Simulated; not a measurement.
# Direct or indirect: SiO sheet (Pmn2_1)

```
CELL_PARAMETERS angstrom
4.51214 0.00000 0.00000
0.00000 2.68170 0.00000
0.00000 0.00000 17.09000
ATOMIC_POSITIONS crystal
Si 0.02882 0.00000 0.56110
Si 0.52882 0.50000 0.43890
O 0.24747 0.50000 0.51632
O 0.74747 0.00000 0.48368
```

Method: PBE, independent particles, without spin-orbit coupling, line width 0.1 eV (Gaussian). The band structure gives a fundamental gap of 1.36 eV. The spectrum of vertical transitions near the edge:

```csv
E (eV),"absorbance (%), E ∥ x","absorbance (%), E ∥ y"
0.90,0.00,0.00
1.02,0.00,0.00
1.14,0.00,0.00
1.26,0.02,0.10
1.38,0.52,2.57
1.50,1.89,8.97
1.62,2.21,10.57
1.74,2.08,10.39
1.86,1.94,10.32
1.98,1.81,10.47
2.10,1.69,10.90
2.22,1.56,11.99
2.34,1.42,14.36
2.46,1.27,13.81
2.58,1.15,10.09
2.70,1.06,7.91
```

Task: Is the gap direct or indirect, and about where do vertical transitions set in?

Result: Direct: the band path has its least direct gap at the fundamental one, 1.36 eV, and the curves rise from there. Lines are broadened by 0.1 eV, which spreads the edge.

Note: cells built here by substitution need not match a known phase.

Wall times of the underlying runs (PBE, SiO, 4 atoms, cutoff 420 eV), all on 4 threads of AMD EPYC 9R45 (Zen 5), shared host:

| run | k-mesh | dense mesh | wall time |
| --- | --- | --- | --- |
| cell relaxation | 7×9×1 | – | 15 s |
| SCF and bands | 6×10×1 | – | 1.9 s |
| SCF and optical response | 6×10×1 | 10×18×1 | 10 s |

[Logs are printed without paths, hosts, clocks, repeated set-up lines and the standing remarks that a program may print on its own settings, such as how far it seeks lower states.]
